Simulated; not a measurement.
# SrO (Fm-3m): Cd_Sr, q = 0

Aim: the structure, spin and electronic states of Cd_Sr in SrO (Fm-3m) with charge 0. The model is a cell of 54 host atoms with 1 Sr taken out and 1 Cd put in.

Program: an electronic-structure code. Level of theory: plane-wave PAW DFT, r2SCAN; relaxation and single points of a defect supercell. Results are calculated unless marked as measured.

### 1. The starting structure

The cell holds 54 atoms: 26 Sr, 27 O and 1 Cd. Cell: a = 10.947 Å, b = 10.947 Å, c = 10.947 Å, α = 60.0°, β = 60.0°, γ = 60.0°. It derives from SrO (space group Fm-3m). Nearest the centre at fractional (0.500, 0.500, 0.500): Cd27 at 0.00 Å, O30 at 2.58 Å, O36 at 2.58 Å, O52 at 2.58 Å, O48 at 2.58 Å, O46 at 2.58 Å, O34 at 2.58 Å, Sr11 at 3.65 Å.

Coordinates:

```xyz
54
Lattice="0.0000 7.7404 7.7404 7.7404 0.0000 7.7404 7.7404 7.7404 0.0000" Properties=species:S:1:pos:R:3 pbc="T T T"
Sr    2.5801    2.5801    2.5801
O     0.0000    0.0000    0.0000
Sr    5.1603    5.1603    2.5801
O     2.5801    2.5801    0.0000
Sr    7.7404    7.7404    2.5801
O     5.1603    5.1603    0.0000
Sr    5.1603    2.5801    5.1603
O     2.5801    0.0000    2.5801
Sr    7.7404    5.1603    5.1603
O     5.1603    2.5801    2.5801
Sr   10.3205    7.7404    5.1603
O     7.7404    5.1603    2.5801
Sr    7.7404    2.5801    7.7404
O     5.1603    0.0000    5.1603
Sr   10.3205    5.1603    7.7404
O     7.7404    2.5801    5.1603
Sr   12.9007    7.7404    7.7404
O    10.3205    5.1603    5.1603
Sr    2.5801    5.1603    5.1603
O     0.0000    2.5801    2.5801
Sr    5.1603    7.7404    5.1603
O     2.5801    5.1603    2.5801
Sr    7.7404   10.3205    5.1603
O     5.1603    7.7404    2.5801
Sr    5.1603    5.1603    7.7404
O     2.5801    2.5801    5.1603
Cd    7.7404    7.7404    7.7404
O     5.1603    5.1603    5.1603
Sr   10.3205   10.3205    7.7404
O     7.7404    7.7404    5.1603
Sr    7.7404    5.1603   10.3205
O     5.1603    2.5801    7.7404
Sr   10.3205    7.7404   10.3205
O     7.7404    5.1603    7.7404
Sr   12.9007   10.3205   10.3205
O    10.3205    7.7404    7.7404
Sr    2.5801    7.7404    7.7404
O     0.0000    5.1603    5.1603
Sr    5.1603   10.3205    7.7404
O     2.5801    7.7404    5.1603
Sr    7.7404   12.9007    7.7404
O     5.1603   10.3205    5.1603
Sr    5.1603    7.7404   10.3205
O     2.5801    5.1603    7.7404
Sr    7.7404   10.3205   10.3205
O     5.1603    7.7404    7.7404
Sr   10.3205   12.9007   10.3205
O     7.7404   10.3205    7.7404
Sr    7.7404    7.7404   12.9007
O     5.1603    5.1603   10.3205
Sr   10.3205   10.3205   12.9007
O     7.7404    7.7404   10.3205
Sr   12.9007   12.9007   12.9007
O    10.3205   10.3205   10.3205
```

Screening for the image-charge correction: ε∞ = 3.86, ε0 = 21.43, computed on the host (DFPT, PBEsol, on the r2SCAN cell), and a cell off the functional's own equilibrium shifts the ionic part.

The cell's shortest repeat is 10.9 Å.

### 2. Relaxation, r2SCAN

Random displacements of about 0.05 Å break the site symmetry at the start, so that the relaxation can reach a distorted minimum if there is one. Forces are taken at one point at (¼, ¼, ¼).

q0.relax/input.yaml reads:

```yaml
crystal:
  lattice:
    - [0.0, 2.58013597, 2.58013597]
    - [2.58013597, 0.0, 2.58013597]
    - [2.58013597, 2.58013597, 0.0]
  atoms:
    - { symbol: Sr, position: [0.5, 0.5, 0.5] }
    - { symbol: O, position: [0.0, 0.0, 0.0] }
  supercell: [3, 3, 3]
  defects: [{ substitution: { at: 26, symbol: Cd } }]
basis:
  ecutwfc: 500
  xc_grid: 2
hamiltonian:
  xc: r2scan
  pseudopotentials: { kind: paw, paw: { folder: soft_1 } }
kpoints:
  mp_grid: { grid: [1, 1, 1], shift: [0.25, 0.25, 0.25] }
scf:
  occupations: { method: fixed }
  max_iter: 80
output:
  forces: true
  charged_corrections: { epsilon: 3.86, static_epsilon: 21.43 }
relax:
  f_tol: 0.02
  max_steps: 80
  random_displacement: { amplitude: 0.05, seed: 9374 }
checkpoint:
  write: "../q0.relax.run"
  compress: false
  write_wavefunctions: true
  write_every: 100000
```

On the command line:

```sh
$ dft run input.yaml --threads 4 --pin off --max-ram 15073MiB --backend cpu --events-out ev --progress --plain --runs-dir out
```

Numbers of over 12 decimals in the logs are rounded to 6 here.

The log of the run:

```text
[... repeated set-up lines and file paths are left out, and long positions are rounded to six places ...]
Engine: dft, aarch64-unknown-linux-gnu
Pseudopotentials: kind: paw
Pseudopotential: Sr, paw, valence charge 10, recommended cutoff 500 eV (meta_gga), soft_1/Sr.paw
Pseudopotential: O, paw, valence charge 6, recommended cutoff 500 eV (meta_gga), soft_1/O.paw
Pseudopotential: Cd, paw, valence charge 20, recommended cutoff 500 eV (meta_gga), soft_1/Cd.paw
Functional definition: r2SCAN
  parameter k0 = 0.174
  parameter k1 = 0.065
  parameter a1 = 4.9479
  exchange = r2scan_x(k0 = k0, k1 = k1, a1 = a1)
  correlation = r2scan_c
Crystal: 54 atoms, lattice volume = 927.516 Å³
Basis set: ecut = 500 eV, 23505 PW (Γ), exchange–correlation on 160×160×160 points (8 copies of the dense FFT grid, shifted against one another)
Bands: 275, of which v1, the nominal top of the filled ones, is band 221 counted from 1 (220 counted from 0)
Symmetry: 1 space group operations
k-points: 1
Non-local potential: Sr, projectors of the file, l = 0: 3, l = 1: 2, l = 2: 2
Non-local potential: O, projectors of the file, l = 0: 2, l = 1: 2, l = 2: 1
Non-local potential: Cd, projectors of the file, l = 0: 3, l = 1: 2, l = 2: 2, l = 3: 1
PAW form: soft (Blöchl's): semilocal exchange-correlation on the pseudo side does not see the compensation charge
PAW frozen core: Sr, regenerated for the run's functional (the file was generated under x = pbe(κ = 0.804, μ = 0.219515), c = pbe(β = 0.066725))
PAW frozen core: O, regenerated for the run's functional (the file was generated under x = pbe(κ = 0.804, μ = 0.219515), c = pbe(β = 0.066725))
PAW frozen core: Cd, regenerated for the run's functional (the file was generated under x = pbe(κ = 0.804, μ = 0.219515), c = pbe(β = 0.066725))
PAW one-centre angular grid: Sr, 302 points (default); XC on 160 Gauss nodes
PAW one-centre angular grid: O, 302 points (default); XC on 160 Gauss nodes
PAW one-centre angular grid: Cd, 590 points (default); XC on 160 Gauss nodes
Initial density: superposition of atomic densities (chi_scale 0.1, normalization cell, long waves kept (reshape's long-wave potential 0.11 eV rms))
Initial wavefunctions: pseudopotential atomic-orbital guess
Functional: x = r2scan, c = r2scan; τ floored in thin density (d = 2e-4 eV/Å³)
SCF iter   1: F=—  HF=-116141.639819 eV  |F-HF|=—  |Δ(HF+E_count)|=         —  Δρ=7.50e-2  dr2=4.52e1  dr2_τ=1.88e0  ethr=3.10e-3  ⟨swp⟩=9.0  Hψ=944  notcnv=0  defer=52
preconditioner: auto → Resta (q_TF=auto, 2.411 Å⁻¹)  ε∞=3.3  [insulator: Δε(μ)=2.359 eV  Ē_g=15.727 eV  n_scr=228 (ndim 8)  ℏωp=23.8 eV  f_vac=0.000  ε∞_Penn≈3.3]
SCF iter   2: F=—  HF=-116139.375727 eV  |F-HF|=—  |Δ(HF+E_count)|=    2.26e0  Δρ=3.02e-2  dr2=1.12e1  dr2_τ=1.38e0  ethr=3.10e-3  ⟨swp⟩=4.0  Hψ=697  notcnv=0  defer=50
SCF iter   3: F=—  HF=-116138.968443 eV  |F-HF|=—  |Δ(HF+E_count)|=   4.07e-1  Δρ=1.60e-2  dr2=2.70e0  dr2_τ=1.56e-1  ethr=2.54e-3  ⟨swp⟩=2.0  Hψ=366  notcnv=0  defer=50
SCF iter   4: F=—  HF=-116139.593134 eV  |F-HF|=—  |Δ(HF+E_count)|=   6.25e-1  Δρ=4.95e-3  dr2=2.56e-1  dr2_τ=1.71e-2  ethr=6.10e-4  ⟨swp⟩=5.0  Hψ=385  notcnv=0  defer=52
SCF iter   5: F=—  HF=-116139.611279 eV  |F-HF|=—  |Δ(HF+E_count)|=   1.81e-2  Δρ=2.55e-3  dr2=5.48e-2  dr2_τ=5.86e-3  ethr=5.78e-5  ⟨swp⟩=5.0  Hψ=478  notcnv=0  defer=52
SCF iter   6: F=—  HF=-116139.601711 eV  |F-HF|=—  |Δ(HF+E_count)|=   9.57e-3  Δρ=4.36e-4  dr2=1.55e-3  dr2_τ=1.55e-4  ethr=1.24e-5  ⟨swp⟩=3.0  Hψ=418  notcnv=0  defer=52
SCF iter   7: F=—  HF=-116139.604601 eV  |F-HF|=—  |Δ(HF+E_count)|=   2.89e-3  Δρ=1.72e-4  dr2=1.98e-4  dr2_τ=2.68e-5  ethr=3.52e-7  ⟨swp⟩=3.0  Hψ=603  notcnv=0  defer=52
SCF iter   8: F=—  HF=-116139.604612 eV  |F-HF|=—  |Δ(HF+E_count)|=   1.12e-5  Δρ=8.48e-5  dr2=5.44e-5  dr2_τ=6.90e-6  ethr=4.48e-8  ⟨swp⟩=2.0  Hψ=445  notcnv=0  defer=52
SCF iter   9: F=-116139.604607 eV  HF=-116139.604606 eV  |F-HF|=4.93e-7  |Δ(HF+E_count)|=   5.72e-6  Δρ=1.70e-5  dr2=2.31e-6  dr2_τ=2.36e-7  ethr=2.26e-9  ⟨swp⟩=3.0  Hψ=971  notcnv=0
SCF 1 converged in 9 iterations: F = -116139.604607 eV  dr2 = 2.31e-6
  greatest PAW one-centre occupation: 1.002 electrons in one spin orbital (limit 2), on the Cd atom at site 26 (counted from 0), in its partial waves of l = 0
relax step   1: F+E_penalty+E_count = -116139.60460688 eV  Δ(F+E_penalty+E_count) = +0.000e0 eV  max|allowed force component| = 8.700e-1 eV/Å  Δτ_max = 0.0000 Å  (9 SCF iters, dr2 threshold 1.00e-5 eV, accepted)
[... the SCF cycles and remarks between the steps are left out from here to the last step ...]
relax step   2: F+E_penalty+E_count = -116139.37408746 eV  Δ(F+E_penalty+E_count) = +2.305e-1 eV  max|allowed force component| = 1.592e0 eV/Å  Δτ_max = 0.1949 Å  (7 SCF iters, dr2 threshold 4.73e-5 eV, rejected (line search))
relax step   3: F+E_penalty+E_count = -116140.15338200 eV  Δ(F+E_penalty+E_count) = -5.488e-1 eV  max|allowed force component| = 2.383e-2 eV/Å  Δτ_max = 0.0829 Å  (10 SCF iters, accepted)
SCF iter   1: F=—  HF=-116140.145434 eV  |F-HF|=—  |Δ(HF+E_count)|=         —  Δρ=5.90e-4  dr2=2.00e-3  dr2_τ=3.40e-2  ethr=8.90e-6  ⟨swp⟩=6.0  Hψ=652  notcnv=0  defer=51
SCF iter   2: F=—  HF=-116140.152995 eV  |F-HF|=—  |Δ(HF+E_count)|=   7.56e-3  Δρ=2.76e-4  dr2=4.42e-4  dr2_τ=5.92e-5  ethr=4.52e-7  ⟨swp⟩=3.0  Hψ=601  notcnv=0  defer=51
SCF iter   3: F=—  HF=-116140.152970 eV  |F-HF|=—  |Δ(HF+E_count)|=   2.56e-5  Δρ=1.30e-4  dr2=1.33e-4  dr2_τ=1.65e-5  ethr=1.00e-7  ⟨swp⟩=2.0  Hψ=449  notcnv=0  defer=50
SCF iter   4: F=—  HF=-116140.152955 eV  |F-HF|=—  |Δ(HF+E_count)|=   1.51e-5  Δρ=4.16e-5  dr2=1.22e-5  dr2_τ=1.86e-6  ethr=3.02e-8  ⟨swp⟩=2.0  Hψ=449  notcnv=0  defer=50
SCF iter   5: F=—  HF=-116140.154665 eV  |F-HF|=—  |Δ(HF+E_count)|=   1.71e-3  Δρ=1.14e-5  dr2=1.00e-6  dr2_τ=1.08e-7  ethr=2.77e-9  ⟨swp⟩=2.0  Hψ=413  notcnv=0  defer=47
SCF iter   6: F=—  HF=-116140.154665 eV  |F-HF|=—  |Δ(HF+E_count)|=   6.29e-7  Δρ=6.85e-6  dr2=3.38e-7  dr2_τ=3.94e-8  ethr=2.27e-10  ⟨swp⟩=2.0  Hψ=449  notcnv=0  defer=47
SCF iter   7: F=-116140.154665 eV  HF=-116140.154665 eV  |F-HF|=7.29e-9  |Δ(HF+E_count)|=   2.82e-8  Δρ=2.33e-6  dr2=3.36e-8  dr2_τ=4.36e-9  ethr=2.26e-11  ⟨swp⟩=3.0  Hψ=1000  notcnv=0
SCF 4 converged in 7 iterations: F = -116140.154665 eV  dr2 = 3.36e-8
relax step   4: F+E_penalty+E_count = -116140.15466540 eV  Δ(F+E_penalty+E_count) = -1.283e-3 eV  max|allowed force component| = 2.662e-3 eV/Å  Δτ_max = 0.0096 Å  (7 SCF iters, accepted)
NSCF: frozen V_eff on 1 k-points
the band table was solved once a step of the walk had ended and its energy, with any forces and stress, was formed, with the checks that follow a solve (1437 applications of the Hamiltonian). They found nothing against the state; [...]
iter 1 solved again at ethr=7.70e-12 eV; its pass at ethr=3.10e-3 eV (dr2=3.40e-8 eV) is discarded
SCF iter   1: F=—  HF=-116140.154665 eV  |F-HF|=—  |Δ(HF+E_count)|=         —  Δρ=2.33e-6  dr2=3.38e-8  dr2_τ=4.38e-9  ethr=7.70e-12  ⟨swp⟩=1.0  Hψ=766  notcnv=0
SCF iter   2: F=-116140.154665 eV  HF=-116140.154665 eV  |F-HF|=2.36e-9  |Δ(HF+E_count)|=   3.81e-9  Δρ=1.11e-6  dr2=7.33e-9  dr2_τ=1.43e-9  ethr=7.66e-12  ⟨swp⟩=4.0  Hψ=772  notcnv=0
SCF 5 converged in 2 iterations: F = -116140.154665 eV  dr2 = 7.33e-9
NSCF: frozen V_eff on 1 k-points
the band table was solved once a step of the walk had ended and its energy, with any forces and stress, was formed, with the checks that follow a solve (969 applications of the Hamiltonian). They found nothing against the state; [...]
SCF converged after 2 iterations
Free energy (F): -116140.154665 eV
Harris-Foulkes:  -116140.154665 eV  (|F-HF|=2.36e-9)
Internal energy: -116140.154665 eV  (E = F + TS)
E sigma→0 (E₀):  -116140.154665 eV
Fermi energy:    7.455221 eV
--- Per-component energies (eV) ---
  E_band       = -2346.782796
  E_kinetic    = 11146.466241
  E_local      = -27613.574871  (includes V_loc(G=0)·N_el)
  E_nonlocal   = 7565.718857
  E_hartree    = 8261.448672
  E_xc         = -6406.748351
  E_vxc        = -7485.814774  (∫ρ·V_xc dr)
  E_paw        = -79070.703476  (= ΣΔE_a)
  E_vpaw       = -2914.981468  (= ΣTr[D̂ρ^β])
  E_aug_tail   = 0.007652  (compensation charges beyond the density's cutoff)
  E_vtau       = 432.498511  (kinetic-family band-sum trace: ∫τ·v_τ [+ j·A + Jᵃ·Aᵃ] dr)
  E_ewald      = -30017.545272
  E_core_change = -5.224116  (= ΣΔE_core)
  E_smearing   = -0.000000  (= −TS)
  E_closure    = -0.000000  (closes the sum)
  Σ components = -116140.154665   (vs F -116140.154665, Δ=0.00e0)
--- Forces (eV/Å), atoms counted from 1 ---
  atom   1  Sr     0.00015205     0.00003761    -0.00000110
  atom   2  O      0.00018468    -0.00017636     0.00054508
  [... 6 atoms left out ...]
  atom   9  Sr     0.00032606    -0.00022000    -0.00018327
  [... 1 atom left out ...]
  atom  11  Sr    -0.00071581     0.00061536     0.00055755
  [... 3 atoms left out ...]
  atom  15  Sr    -0.00008311     0.00090745    -0.00016169
  [... 11 atoms left out ...]
  atom  27  Cd    -0.00058828     0.00013071    -0.00076753
  [... 2 atoms left out ...]
  atom  30  O     -0.00092977    -0.00087569     0.00184763
  [... 3 atoms left out ...]
  atom  34  O     -0.00098038     0.00091049    -0.00076107
  [... 1 atom left out ...]
  atom  36  O     -0.00053637     0.00193705     0.00156040
  [... 9 atoms left out ...]
  atom  46  O      0.00066690    -0.00114875    -0.00140371
  [... 1 atom left out ...]
  atom  48  O      0.00095750    -0.00158082     0.00107759
  [... 3 atoms left out ...]
  atom  52  O      0.00260891     0.00127458     0.00061723
  [... 2 atoms left out ...]
  max |Σ_I F_I| component: 9.75e-3 eV/Å
--- Band table (eV) ---
  k-point 0: bands = ["-95.6536", "-55.8200", "-55.8194", "-55.8193", [... 267 left out ...] "15.5413", "15.5414", "15.6324", "15.6325"]
--- Relaxed structure (4 steps of the walk, 3 accepted, 0 SCFs on fresh bases) ---
  F+E_penalty+E_count = -116140.15466540 eV   max|allowed force component| = 2.662e-3 eV/Å
  atoms:
    - { symbol: Sr, position: [0.166389, 0.166721, 0.166906] }
    - { symbol: O, position: [-0.000349, -7.493123259971426e-5, 0.000175] }
    [... 6 atoms left out ...]
    - { symbol: Sr, position: [0.169116, 0.499941, 0.500144] }
    [... 1 atom left out ...]
    - { symbol: Sr, position: [0.169073, 0.499969, 0.830712] }
    [... 3 atoms left out ...]
    - { symbol: Sr, position: [0.169085, 0.830541, 0.500138] }
    [... 11 atoms left out ...]
    - { symbol: Cd, position: [0.499678, 0.500055, 0.500106] }
    [... 2 atoms left out ...]
    - { symbol: O, position: [0.336070, 0.336376, 0.663677] }
    [... 3 atoms left out ...]
    - { symbol: O, position: [0.336110, 0.663453, 0.336605] }
    [... 1 atom left out ...]
    - { symbol: O, position: [0.336190, 0.663484, 0.663663] }
    [... 9 atoms left out ...]
    - { symbol: O, position: [0.663155, 0.336417, 0.336608] }
    [... 1 atom left out ...]
    - { symbol: O, position: [0.663231, 0.336446, 0.663736] }
    [... 3 atoms left out ...]
    - { symbol: O, position: [0.663182, 0.663440, 0.336689] }
    [... 2 atoms left out ...]
```

It took 2.1 min on 4 threads of Arm Neoverse V1, shared host; peak memory 2.3 GiB.

The steps of the relaxation:

```
step  energy less that of the first step (eV)  largest force component (eV/Å)
   1                                   0.0000                          0.8700
   2                                   0.2305                          1.5920
   3                                  -0.5488                          0.0238
   4                                  -0.5501                          0.0027
```

Relaxation step 2 was tried and not accepted.

The atoms that moved most (Å, from the sites as typed, ahead of the random displacement, the mean shift of all atoms taken out):

```
atom      dx      dy      dz  length
 O52   0.000   0.001  -0.049   0.049
 O36  -0.049   0.000   0.001   0.049
 O34   0.000   0.048   0.000   0.048
 O46   0.048   0.000   0.000   0.048
 O30  -0.001   0.000   0.048   0.048
 O48   0.000  -0.048   0.001   0.048
Sr25   0.022   0.022   0.000   0.031
Sr23   0.000  -0.022   0.022   0.031
```

The largest force component ends at 0.0027 eV/Å, within the tolerance of 0.02 eV/Å. The energy fell by 0.55 eV, counted from the randomly displaced start.

Neighbours of Cd27 at the end:

```
atom  distance (Å)
 O52         2.530
 O36         2.531
 O34         2.532
 O46         2.532
 O48         2.533
 O30         2.533
Sr33         3.618
Sr31         3.618
Sr45         3.618
Sr15         3.618
Sr43         3.618
Sr25         3.618
Sr29         3.618
Sr39         3.619
 Sr9         3.619
Sr11         3.619
```

(Continued in part 2 of 2.)

[Logs are printed without paths, hosts, clocks, repeated set-up lines and the standing remarks that a program may print on its own settings, such as how far it seeks lower states.]

[Hosts, paths, dates, database ids (printed as entryN), source tags and the programs' standing remarks are cut or masked in the printed files.]

[A defect's name tells the site on which it was built; relaxed atoms can leave that site.]

[For some hosts the program warned that the k-mesh of the response run may be too coarse for force constants and the static dielectric constant; such warnings are not shown here.]
